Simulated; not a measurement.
## Preparing BaTiO3 (R3m) as a host crystal

Before any defect goes in: BaTiO3 (R3m) at rest, and how it screens a charge.

Method: plane-wave PAW DFT, LDA; relaxation of the host's cell and atoms; PAW set soft_1, in the first sound run; inputs show where later runs differ.

### 1. Set-up

The structure is trigonal, space group R3m (No. 160). Conventional cell: a = 5.697 Å, b = 5.697 Å, c = 7.007 Å, α = 90.00°, β = 90.00°, γ = 120.00°. Nearest to Ba lie 12 O at 2.79 to 2.92 Å. Nearest to Ti lie 6 O at 1.89 to 2.16 Å. Nearest to O lie 2 Ti at 1.89 to 2.16 Å and 4 Ba at 2.79 to 2.92 Å. Farther neighbours and most contacts between anions are not listed.

### 2. Host cell relaxation

Lattice and positions are set free, within the symmetry that the program keeps.

cell/input.yaml reads:

```yaml
crystal:
  lattice:
    - [2.8482561, 1.6444414, 2.3355603]
    - [-2.8482561, 1.6444414, 2.3355603]
    - [0.0, -3.2888829, 2.3355603]
  atoms:
    - { symbol: Ba, position: [0.00014604, 0.00014604, 0.00014604] }
    - { symbol: Ti, position: [0.51333771, 0.51333771, 0.51333771] }
    - { symbol: O, position: [0.48895031, 0.97971663, 0.48895031] }
    - { symbol: O, position: [0.48895031, 0.48895031, 0.97971663] }
    - { symbol: O, position: [0.97971663, 0.48895031, 0.48895031] }
basis:
  ecutwfc: 420
  xc_grid: 2
hamiltonian:
  xc: lda
  pseudopotentials: { kind: paw, paw: { folder: soft_1 }, xc_functional: pbe }
kpoints:
  mp_grid: { grid: [7, 7, 7] }
scf:
  occupations: { method: fixed }
  max_iter: 100
relax:
  f_tol: 0.005
  max_steps: 60
  cell: {}
output:
  forces: true
  stress: true
checkpoint:
  write: "../cell.run"
  compress: false
  write_wavefunctions: false
  write_every: 100000
```

Started as:

```console
$ dft run input.yaml --threads 4 --pin off --max-ram 15073MiB --backend cpu --events-out ev --progress --plain --runs-dir out
```

Numbers of over 12 decimals in the logs are rounded to 6 here.

The program printed:

```text
[... repeated set-up lines and file paths are left out, and long positions are rounded to six places ...]
Engine: dft, aarch64-unknown-linux-gnu
Pseudopotentials: kind: paw
Pseudopotential: Ba, paw, valence charge 10, recommended cutoff 420 eV (normal), soft_1/Ba.paw
Pseudopotential: Ti, paw, valence charge 12, recommended cutoff 420 eV (normal), soft_1/Ti.paw
Pseudopotential: O, paw, valence charge 6, recommended cutoff 420 eV (normal), soft_1/O.paw
Functional definition: SPW92
  exchange = slater_x
  correlation = pw_c
Crystal: 5 atoms, lattice volume = 65.636 Å³
Basis set: ecut = 420 eV, 1309 PW (Γ), exchange–correlation on 54×54×54 points (8 copies of the dense FFT grid, shifted against one another)
Bands: 25, of which v1, the nominal top of the filled ones, is band 20 counted from 1 (19 counted from 0)
Symmetry: 6 space group operations
Space group: R3m (ITA 160), of the structure as read, at distance tolerance 4.0e-5 Å
k-points: 44 of 343 (time reversal used)
Non-local potential: Ba, projectors of the file, l = 0: 3, l = 1: 2, l = 2: 2, l = 3: 2
Non-local potential: Ti, projectors of the file, l = 0: 3, l = 1: 2, l = 2: 3, l = 3: 1
Non-local potential: O, projectors of the file, l = 0: 2, l = 1: 2, l = 2: 1
PAW form: soft (Blöchl's): semilocal exchange-correlation on the pseudo side does not see the compensation charge
PAW frozen core: Ba, regenerated for the run's functional, and the local potential with it (the file was generated under x = pbe(κ = 0.804, μ = 0.219515), c = pbe(β = 0.066725))
PAW frozen core: Ti, regenerated for the run's functional, and the local potential with it (the file was generated under x = pbe(κ = 0.804, μ = 0.219515), c = pbe(β = 0.066725))
PAW frozen core: O, regenerated for the run's functional, and the local potential with it (the file was generated under x = pbe(κ = 0.804, μ = 0.219515), c = pbe(β = 0.066725))
PAW one-centre angular grid: Ba, 194 points (default); XC on 64 Gauss nodes
PAW one-centre angular grid: Ti, 590 points (default); XC on 64 Gauss nodes
PAW one-centre angular grid: O, 110 points (default); XC on 64 Gauss nodes
Initial density: superposition of atomic densities (chi_scale 0.1, normalization cell, long waves kept (reshape's long-wave potential 0.00 eV rms))
Initial wavefunctions: pseudopotential atomic-orbital guess
Functional: x = slater, c = lda
SCF iter   1: F=—  HF=-9905.069118 eV  |F-HF|=—  |Δ(HF+E_count)|=         —  Δρ=5.71e-2  dr2=2.06e0  ethr=3.10e-3  ⟨swp⟩=4.9  Hψ=4301  notcnv=0  defer=87
preconditioner: auto → Resta (q_TF=auto, 2.512 Å⁻¹)  ε∞=5.9  [insulator: Δε(μ)=2.568 eV  Ē_g=11.391 eV  n_scr=18 (ndim 8)  ℏωp=25.1 eV  f_vac=0.000  ε∞_Penn≈5.9]
SCF iter   2: F=—  HF=-9904.636090 eV  |F-HF|=—  |Δ(HF+E_count)|=   4.33e-1  Δρ=2.34e-2  dr2=5.15e-1  ethr=3.10e-3  ⟨swp⟩=2.3  Hψ=2024  notcnv=0  defer=52
SCF iter   3: F=—  HF=-9904.571551 eV  |F-HF|=—  |Δ(HF+E_count)|=   6.45e-2  Δρ=1.98e-2  dr2=2.46e-1  ethr=1.29e-3  ⟨swp⟩=2.3  Hψ=1744  notcnv=0  defer=86
SCF iter   4: F=—  HF=-9904.529360 eV  |F-HF|=—  |Δ(HF+E_count)|=   4.22e-2  Δρ=6.79e-3  dr2=3.70e-2  ethr=6.14e-4  ⟨swp⟩=2.0  Hψ=1679  notcnv=0  defer=86
SCF iter   5: F=—  HF=-9904.521332 eV  |F-HF|=—  |Δ(HF+E_count)|=   8.03e-3  Δρ=1.57e-3  dr2=1.66e-3  ethr=9.25e-5  ⟨swp⟩=2.3  Hψ=1834  notcnv=0  defer=125
SCF iter   6: F=—  HF=-9904.521069 eV  |F-HF|=—  |Δ(HF+E_count)|=   2.63e-4  Δρ=2.85e-4  dr2=4.96e-5  ethr=4.14e-6  ⟨swp⟩=2.0  Hψ=1728  notcnv=0  defer=128
SCF iter   7: F=—  HF=-9904.521066 eV  |F-HF|=—  |Δ(HF+E_count)|=   3.00e-6  Δρ=4.17e-5  dr2=1.21e-6  ethr=1.24e-7  ⟨swp⟩=2.7  Hψ=1936  notcnv=0  defer=52
SCF iter   8: F=-9904.521065 eV  HF=-9904.521065 eV  |F-HF|=4.73e-9  |Δ(HF+E_count)|=   1.85e-7  Δρ=4.93e-6  dr2=1.07e-8  ethr=2.50e-10  ⟨swp⟩=3.2  Hψ=4253  notcnv=0
SCF 1 converged in 8 iterations: F = -9904.521065 eV  dr2 = 1.07e-8
  greatest PAW one-centre occupation: 0.998 electrons in one spin orbital (limit 2), on the Ti atom at site 1 (counted from 0), in its partial waves of l = 0
relax step   1: F+E_penalty+E_count = -9904.52106546 eV  Δ(F+E_penalty+E_count) = +0.000e0 eV  max|allowed force component| = 2.772e-1 eV/Å  Δτ_max = 0.0000 Å  P = -9.209 GPa  Ω = 65.636 Å³  (8 SCF iters, dr2 threshold 1.00e-7 eV, accepted)
[... the SCF cycles and remarks between the steps are left out from here to the last step ...]
relax step   2: F+E_penalty+E_count = -9904.63749261 eV  Δ(F+E_penalty+E_count) = -1.164e-1 eV  max|allowed force component| = 3.546e-1 eV/Å  Δτ_max = 0.0252 Å  P = +2.073 GPa  Ω = 61.213 Å³  energy of the carried Pulay correction = +1.458e-2 eV  (6 SCF iters, dr2 threshold 5.00e-7 eV, accepted)
relax step   3: F+E_penalty+E_count = -9904.64402664 eV  Δ(F+E_penalty+E_count) = -6.534e-3 eV  max|allowed force component| = 2.119e-1 eV/Å  Δτ_max = 0.0146 Å  P = -0.132 GPa  Ω = 61.975 Å³  energy of the carried Pulay correction = +1.200e-2 eV  (5 SCF iters, dr2 threshold 5.00e-7 eV, accepted)
relax step   4: F+E_penalty+E_count = -9904.64513750 eV  Δ(F+E_penalty+E_count) = -1.111e-3 eV  max|allowed force component| = 1.846e-1 eV/Å  Δτ_max = 0.0032 Å  P = -0.047 GPa  Ω = 61.920 Å³  energy of the carried Pulay correction = +1.218e-2 eV  (5 SCF iters, dr2 threshold 5.00e-7 eV, accepted)
relax step   5: F+E_penalty+E_count = -9904.64689774 eV  Δ(F+E_penalty+E_count) = -1.760e-3 eV  max|allowed force component| = 1.575e-1 eV/Å  Δτ_max = 0.0050 Å  P = +0.161 GPa  Ω = 61.784 Å³  energy of the carried Pulay correction = +1.264e-2 eV  (5 SCF iters, dr2 threshold 5.00e-7 eV, accepted)
relax step   6: F+E_penalty+E_count = -9904.65089168 eV  Δ(F+E_penalty+E_count) = -3.994e-3 eV  max|allowed force component| = 1.643e-2 eV/Å  Δτ_max = 0.0265 Å  P = -0.031 GPa  Ω = 61.507 Å³  energy of the carried Pulay correction = +1.358e-2 eV  (6 SCF iters, dr2 threshold 5.00e-7 eV, accepted)
relax step   7: F+E_penalty+E_count = -9904.65088059 eV  Δ(F+E_penalty+E_count) = +1.108e-5 eV  max|allowed force component| = 4.910e-3 eV/Å  Δτ_max = 0.0023 Å  P = -0.011 GPa  Ω = 61.516 Å³  energy of the carried Pulay correction = +1.355e-2 eV  (5 SCF iters, dr2 threshold 1.69e-8 eV, accepted)
relax step   8: F+E_penalty+E_count = -9904.64057150 eV  Δ(F+E_penalty+E_count) = +1.031e-2 eV  max|allowed force component| = 6.849e-3 eV/Å  Δτ_max = 0.0000 Å  P = -0.259 GPa  Ω = 61.516 Å³  stress off target by 2.69e-1 GPa  SCF on the basis re-selected at this cell (its energy is not comparable with the rows above)  (6 SCF iters)
relax step   9: F+E_penalty+E_count = -9904.64109256 eV  Δ(F+E_penalty+E_count) = -5.211e-4 eV  max|allowed force component| = 2.788e-3 eV/Å  Δτ_max = 0.0026 Å  P = +0.063 GPa  Ω = 61.390 Å³  energy of the carried Pulay correction = +4.409e-4 eV  (4 SCF iters, dr2 threshold 1.81e-7 eV, accepted)
relax step  10: F+E_penalty+E_count = -9904.64102101 eV  Δ(F+E_penalty+E_count) = +7.155e-5 eV  max|allowed force component| = 2.666e-4 eV/Å  Δτ_max = 0.0004 Å  P = +0.001 GPa  Ω = 61.412 Å³  energy of the carried Pulay correction = +3.647e-4 eV  (4 SCF iters, dr2 threshold 1.04e-8 eV, accepted)
iter 1 solved again at ethr=1.62e-8 eV; its pass at ethr=3.10e-3 eV (dr2=6.46e-6 eV) is discarded
SCF iter   1: F=—  HF=-9904.640612 eV  |F-HF|=—  |Δ(HF+E_count)|=         —  Δρ=1.58e-5  dr2=2.26e-8  ethr=1.62e-8  ⟨swp⟩=3.8  Hψ=7206  notcnv=0  defer=130
SCF iter   2: F=—  HF=-9904.640613 eV  |F-HF|=—  |Δ(HF+E_count)|=   2.92e-7  Δρ=7.73e-6  dr2=1.01e-8  ethr=5.64e-11  ⟨swp⟩=2.0  Hψ=1917  notcnv=0  defer=62
SCF iter   3: F=—  HF=-9904.640613 eV  |F-HF|=—  |Δ(HF+E_count)|=  3.86e-10  Δρ=3.96e-6  dr2=2.44e-9  ethr=2.52e-11  ⟨swp⟩=2.3  Hψ=1540  notcnv=0  defer=62
SCF iter   4: F=-9904.640613 eV  HF=-9904.640613 eV  |F-HF|=1.09e-11  |Δ(HF+E_count)|=  3.64e-11  Δρ=4.09e-7  dr2=3.86e-11  ethr=1.00e-12  ⟨swp⟩=3.1  Hψ=4643  notcnv=0
SCF 11 converged in 4 iterations: F = -9904.640613 eV  dr2 = 3.86e-11
relax step  11: F+E_penalty+E_count = -9904.64061267 eV  Δ(F+E_penalty+E_count) = +4.083e-4 eV  max|allowed force component| = 2.500e-4 eV/Å  Δτ_max = 0.0000 Å  P = -0.005 GPa  Ω = 61.412 Å³  stress off target by 6.18e-3 GPa  SCF on the basis re-selected at this cell (its energy is not comparable with the rows above)  (4 SCF iters)
basis re-selected at this cell: Δ(F+E_penalty+E_count) = +4.083e-4 eV, ΔP = -0.006 GPa vs the last step (what re-selecting the basis moved, of the pressure what is left beyond the Pulay correction that the steps carried, after the strain that the cell walked [...]
SCF converged after 4 iterations
Free energy (F): -9904.640613 eV
Harris-Foulkes:  -9904.640613 eV  (|F-HF|=1.09e-11)
Internal energy: -9904.640613 eV  (E = F + TS)
E sigma→0 (E₀):  -9904.640613 eV
Fermi energy:    10.415878 eV
--- Per-component energies (eV) ---
  E_band       = -125.334846
  E_kinetic    = 946.884056
  E_local      = -2135.730614  (includes V_loc(G=0)·N_el)
  E_nonlocal   = 321.402718
  E_hartree    = 820.823213
  E_xc         = -527.422918
  E_vxc        = -551.062669  (∫ρ·V_xc dr)
  E_paw        = -6474.064748  (= ΣΔE_a)
  E_vpaw       = -348.476986  (= ΣTr[D̂ρ^β])
  E_aug_tail   = 0.002229  (compensation charges beyond the density's cutoff)
  E_ewald      = -2857.433783
  E_core_change = 0.899235  (= ΣΔE_core)
  E_smearing   = -0.000000  (= −TS)
  E_closure    = -0.000000  (closes the sum)
  Σ components = -9904.640613   (vs F -9904.640613, Δ=0.00e0)
--- Forces (eV/Å), atoms counted from 1 ---
  atom   1  Ba     0.00000000    -0.00000000     0.00008316
  atom   2  Ti     0.00000000    -0.00000000     0.00025030
  atom   3  O      0.00009222    -0.00005325    -0.00011059
  atom   4  O      0.00000000     0.00010649    -0.00011059
  atom   5  O     -0.00009222    -0.00005325    -0.00011059
  max |Σ_I F_I| component: 1.68e-6 eV/Å
--- Stress (GPa, compression-positive) ---
       -0.004298      -0.000000      -0.000000
       -0.000000      -0.004298       0.000000
       -0.000000       0.000000      -0.006176
  P = ⅓ Tr σ = -0.0049 GPa (-0.049 kbar)
--- Relaxed structure (9 steps of the walk, 9 accepted, 2 SCFs on fresh bases) ---
  F+E_penalty+E_count = -9904.64061267 eV   max|allowed force component| = 2.500e-4 eV/Å   (the final SCF, on the basis selected at the relaxed cell)
  cell:  # Å, volume = 61.4116 Å³
    - [2.788145, 1.609736, 2.280496]
    - [-2.788145, 1.609736, 2.280496]
    - [0, -3.219473, 2.280496]
  atoms:
    - { symbol: Ba, position: [-0.001053, -0.001053, -0.001053] }
    - { symbol: Ti, position: [0.507551, 0.507551, 0.507551] }
    - { symbol: O, position: [0.489577, 0.985449, 0.489577] }
    - { symbol: O, position: [0.489577, 0.489577, 0.985449] }
    - { symbol: O, position: [0.985449, 0.489577, 0.489577] }
```

Elapsed: 19 s, on 4 threads of Arm Neoverse V1, shared host; peak memory 0.45 GiB; 70 s of CPU time.

Step by step:

| step | energy less that of the first step (eV) | largest force component (eV/Å) | pressure (GPa) | volume (Å³) |
| --- | --- | --- | --- | --- |
| 1 | 0.0000 | 0.2772 | -9.21 | 65.64 |
| 2 | -0.1164 | 0.3546 | 2.07 | 61.21 |
| 3 | -0.1230 | 0.2119 | -0.13 | 61.97 |
| 4 | -0.1241 | 0.1846 | -0.05 | 61.92 |
| 5 | -0.1258 | 0.1575 | 0.16 | 61.78 |
| 6 | -0.1298 | 0.0164 | -0.03 | 61.51 |
| 7 | -0.1298 | 0.0049 | -0.01 | 61.52 |
| 8 | -0.1195 | 0.0068 | -0.26 | 61.52 |
| 9 | -0.1200 | 0.0028 | 0.06 | 61.39 |
| 10 | -0.1200 | 0.0003 | 0.00 | 61.41 |
| 11* | -0.1195 | 0.0003 | 0.00 | 61.41 |

Relaxation steps marked * repeat the geometry before them on a plane-wave basis chosen anew for their cell, so energy and pressure can jump there. The log counts 2 steps on a newly chosen plane-wave basis, not all of them marked here; energy and pressure can jump at such steps.

Forces are held to the 6 operations that the run works with; a distortion that breaks them can't arise in this run.

| conventional cell, symmetrised | before | after | change |
| --- | --- | --- | --- |
| a (Å) | 5.697 | 5.576 | -2.1 % |
| b (Å) | 5.697 | 5.576 | -2.1 % |
| c (Å) | 7.007 | 6.841 | -2.4 % |
| volume (Å³/atom) | 13.13 | 12.28 | -6.4 % |

The atoms that moved most (Å, as changes of fractional coordinates times the final cell):

| atom | dx | dy | dz | length |
| --- | --- | --- | --- | --- |
| Ti2 | 0.000 | 0.000 | -0.040 | 0.040 |
| O4 | 0.000 | -0.016 | 0.016 | 0.023 |
| O3 | -0.014 | 0.008 | 0.016 | 0.023 |
| O5 | 0.014 | 0.008 | 0.016 | 0.023 |
| Ba1 | 0.000 | 0.000 | -0.008 | 0.008 |

The relaxed structure:

```xyz
5
Lattice="2.7881 1.6097 2.2805 -2.7881 1.6097 2.2805 0.0000 -3.2195 2.2805" Properties=species:S:1:pos:R:3 pbc="T T T"
Ba    0.0000    0.0000   -0.0072
Ti    0.0000    0.0000    3.4724
O    -1.3826    0.7982    4.4803
O     0.0000   -1.5964    4.4803
O     1.3826    0.7982    4.4803
```

Numbers from this step:

```
pressure : -0.004924 GPa
```

The relaxation ends with a largest force component of 2.5e-4 eV/Å and a pressure of 0.00 GPa.

### 3. Dielectric tensors of the host

The response to a uniform electric field gives the electronic dielectric tensor.

This step: plane-wave PAW DFPT, PBEsol; dielectric tensors, Born charges and zone-centre modes of the host; PAW set soft_1.

eps/input.yaml reads:

```yaml
crystal:
  lattice:
    - [2.7881450203, 1.6097362617, 2.2804955629]
    - [-2.7881450203, 1.6097362617, 2.2804955629]
    - [0.0, -3.2194725723, 2.2804955284]
  atoms:
    - { symbol: Ba, position: [-0.00105269, -0.00105269, -0.00105269] }
    - { symbol: Ti, position: [0.5075508332, 0.5075508332, 0.5075508332] }
    - { symbol: O, position: [0.4895768185, 0.9854492196, 0.4895768185] }
    - { symbol: O, position: [0.4895768185, 0.4895768185, 0.9854492196] }
    - { symbol: O, position: [0.9854492196, 0.4895768185, 0.4895768185] }
basis:
  ecutwfc: 420
hamiltonian:
  xc: pbesol
  pseudopotentials: { kind: paw, paw: { folder: soft_1 }, xc_functional: pbe }
kpoints:
  mp_grid: { grid: [6, 6, 6] }
scf:
  occupations: { method: fixed }
  max_iter: 100
phonons:
  method: dfpt
  dielectric: true
  rigid_motions: translations
```

The program printed:

```text
[...]
Crystal: 5 atoms, lattice volume = 61.412 Å³
Basis set: ecut = 420 eV, 1213 PW (Γ), exchange–correlation on 54×54×54 points (8 copies of the dense FFT grid, shifted against one another)
Bands: 25, of which v1, the nominal top of the filled ones, is band 20 counted from 1 (19 counted from 0)
Symmetry: 6 space group operations
k-points: 112 of 216 (irreducible under 1 space group operation, time reversal used)
[...]
SCF iter   1: F=—  HF=-10028.003953 eV  |F-HF|=—  |Δ(HF+E_count)|=         —  Δρ=5.48e-2  dr2=1.88e0  ethr=3.10e-3  ⟨swp⟩=4.7  Hψ=10887  notcnv=0  defer=215
[...]
SCF iter  10: F=-10027.614621 eV  HF=-10027.614621 eV  |F-HF|=6.55e-11  |Δ(HF+E_count)|=  1.93e-10  Δρ=3.72e-7  dr2=9.25e-11  ethr=1.00e-12  ⟨swp⟩=10.5  Hψ=19828  notcnv=0
SCF 1 converged in 10 iterations: F = -10027.614621 eV  dr2 = 9.25e-11
[...]
NSCF: frozen V_eff on 6 k-points
DFPT response loops at Γ: preconditioner auto → none (the input reference at scf.mixing.eps_inf says where Resta's filter doesn't serve); β = 0.50; Broyden in place of MSR1
── the response to a field inside a basis, on 6×6×6 k-points: an SCF that follows is theirs, and a resumed run solves both again ──
Bands: 21, of which v1, the nominal top of the filled ones, is band 20 counted from 1 (19 counted from 0)
k-points: 28 of 216 (time reversal used)
[...]
Eigensolver: Dense (28 Hₖ)
SCF iter   1: F=—  HF=-10027.607674 eV  |F-HF|=—  |Δ(HF+E_count)|=         —  Δρ=3.63e-4  dr2=1.69e-5  ethr=1.00e-1
[...]
SCF iter   4: F=-10027.607677 eV  HF=-10027.607677 eV  |F-HF|=2.08e-8  |Δ(HF+E_count)|=   2.38e-7  Δρ=1.17e-5  dr2=6.66e-8  ethr=3.55e-9
SCF 1 converged in 4 iterations: F = -10027.607677 eV  dr2 = 6.66e-8
[...]
SCF converged after 10 iterations
Free energy (F): -10027.614621 eV
[...]
Internal energy: -10027.614621 eV  (E = F + TS)
E sigma→0 (E₀):  -10027.614621 eV
Fermi energy:    10.715693 eV
[...]
--- Band table (eV; the first three rows and the last of 112) ---
[...]
[... further k-points left out ...]
--- Phonons (Γ-DFPT): 6 representative perturbations + reference, on 112 of 216 k-points (Σ response iterations 20) ---
  k mesh reduced under 1 symmetry operation, with k and −k counted as one. Each operation leaves every solved perturbation unchanged. A smaller set is not considered because the run solves the response to a homogeneous field
  ASR residual: 3.103e-4 → 0.000e0 eV/Å²; symmetrization residual: 1.299e-5 eV/Å²
  ASR residual per site (eV/Å²): 1.08e-4 3.10e-4 8.63e-5 8.63e-5 8.63e-5
  Γ frequencies (cm⁻¹): 0.00 0.00 0.00 172.35 172.35 180.78 188.27 188.27 230.46 280.94 294.59 294.59 491.60 491.60 520.01
  ε∞ (high-frequency dielectric tensor):
        6.337140    -0.000000    -0.000000
       -0.000000     6.337140     0.000000
       -0.000000     0.000000     6.039204
  ε⁰ (static dielectric tensor: ions relaxed, cell fixed):
       86.499932    -0.000000     0.000000
       -0.000000    86.499932     0.000000
        0.000000     0.000000    48.102287
  ε⁰ − ε∞ (ionic part):
       80.162792    -0.000000     0.000000
       -0.000000    80.162792     0.000000
        0.000000     0.000000    42.063083
  softest optical mode at Γ: 172.35 cm⁻¹; the repairs (sum rule, projections) moved no ω² at Γ by more than (2.30 cm⁻¹)²
  Born effective charges Z* (e; rows j = field, columns β = displacement):
    site 0:
         2.82050   -0.00000   -0.00000
        -0.00000    2.82050    0.00000
        -0.00000    0.00000    2.79434
    site 1:
         6.84761    0.00000    0.00000
        -0.00000    6.84761    0.00000
        -0.00000    0.00000    6.26025
    site 2:
        -3.80064    1.00102    1.33052
         1.00102   -2.64477   -0.76818
         1.22787   -0.70891   -3.01820
    site 3:
        -2.06683   -0.00000   -0.00000
        -0.00000   -4.37858    1.53635
        -0.00000    1.41782   -3.01820
    site 4:
        -3.80064   -1.00102   -1.33052
        -1.00102   -2.64477   -0.76818
        -1.22787   -0.70891   -3.01820
  Z* charge neutrality: 3.332e-3 e pre-enforcement
  solved inside a basis spanned on kpoints, on 6×6×6 k-points, its susceptibility summed on 10×10×10: ε∞ is read to err by 2.1e-2, Z* by 5.4e-2 e (field_mesh: kpoints solves on kpoints); Z* is corrected for what the basis lacks
  optical modes at Γ without the LO–TO term, one row a degenerate level:
      ω (cm⁻¹)  modes    IR ((D/Å)²/amu)
        172.35      2            99.3937
        180.78      1             6.5111
        188.27      2            42.4249
        230.46      1            51.7739
        280.94      1             0.0000
        294.59      2             0.0029
        491.60      2            17.6807
        520.01      1            10.0202
  optical modes at Γ + LO–TO along q̂ = [1.0000, 0.0000, 0.0000]:
      ω (cm⁻¹)  modes    IR ((D/Å)²/amu)
        172.35      1            49.6968
        180.78      1             6.5111
        183.59      1             0.0033
        188.27      1            21.2125
        230.46      1            51.7739
        280.94      1             0.0000
        294.58      1             0.0000
        294.59      1             0.0014
[...]
optical modes at Γ + LO–TO along q̂ = [0.0000, 1.0000, 0.0000]:
      ω (cm⁻¹)  modes    IR ((D/Å)²/amu)
[...]
450.86      1             3.9637
        491.60      1             8.8404
        520.01      1            10.0202
        711.98      1            75.7840
  optical modes at Γ + LO–TO along q̂ = [0.0000, 0.0000, 1.0000]:
      ω (cm⁻¹)  modes    IR ((D/Å)²/amu)
        172.35      2            99.3937
        186.60      1             0.0191
        188.27      2            42.4249
        280.94      1             0.0000
        294.59      2             0.0029
        463.84      1             5.5501
        491.60      2            17.6807
        706.43      1            62.7360
```

Elapsed: 74 s, on 4 threads; peak memory 1 GiB.

Reading the cycles: dr2 is the Hartree energy of the density residual (eV), the measure of convergence; HF is the Harris–Foulkes estimate of the energy, which meets the free energy F at convergence.

Electronic dielectric tensor:

```
6.34 0.00 0.00
0.00 6.34 0.00
0.00 0.00 6.04
```

Static dielectric tensor:

```
86.50  0.00  0.00
 0.00 86.50  0.00
 0.00  0.00 48.10
```

The principal values of the electronic dielectric tensor are 6.04, 6.34 and 6.34. The principal values of the static dielectric tensor are 48.10, 86.50 and 86.50.

(Continued in part 2 of 3.)

[Logs are printed without paths, hosts, clocks, repeated set-up lines and the standing remarks that a program may print on its own settings, such as how far it seeks lower states.]

[Hosts, paths, dates, database ids (printed as entryN), source tags and the programs' standing remarks are cut or masked in the printed files.]

[Runs of the host that timed out are not shown.]

[For some hosts the program warned that the k-mesh of the response run may be too coarse for force constants and the static dielectric constant; such warnings are not always shown.]
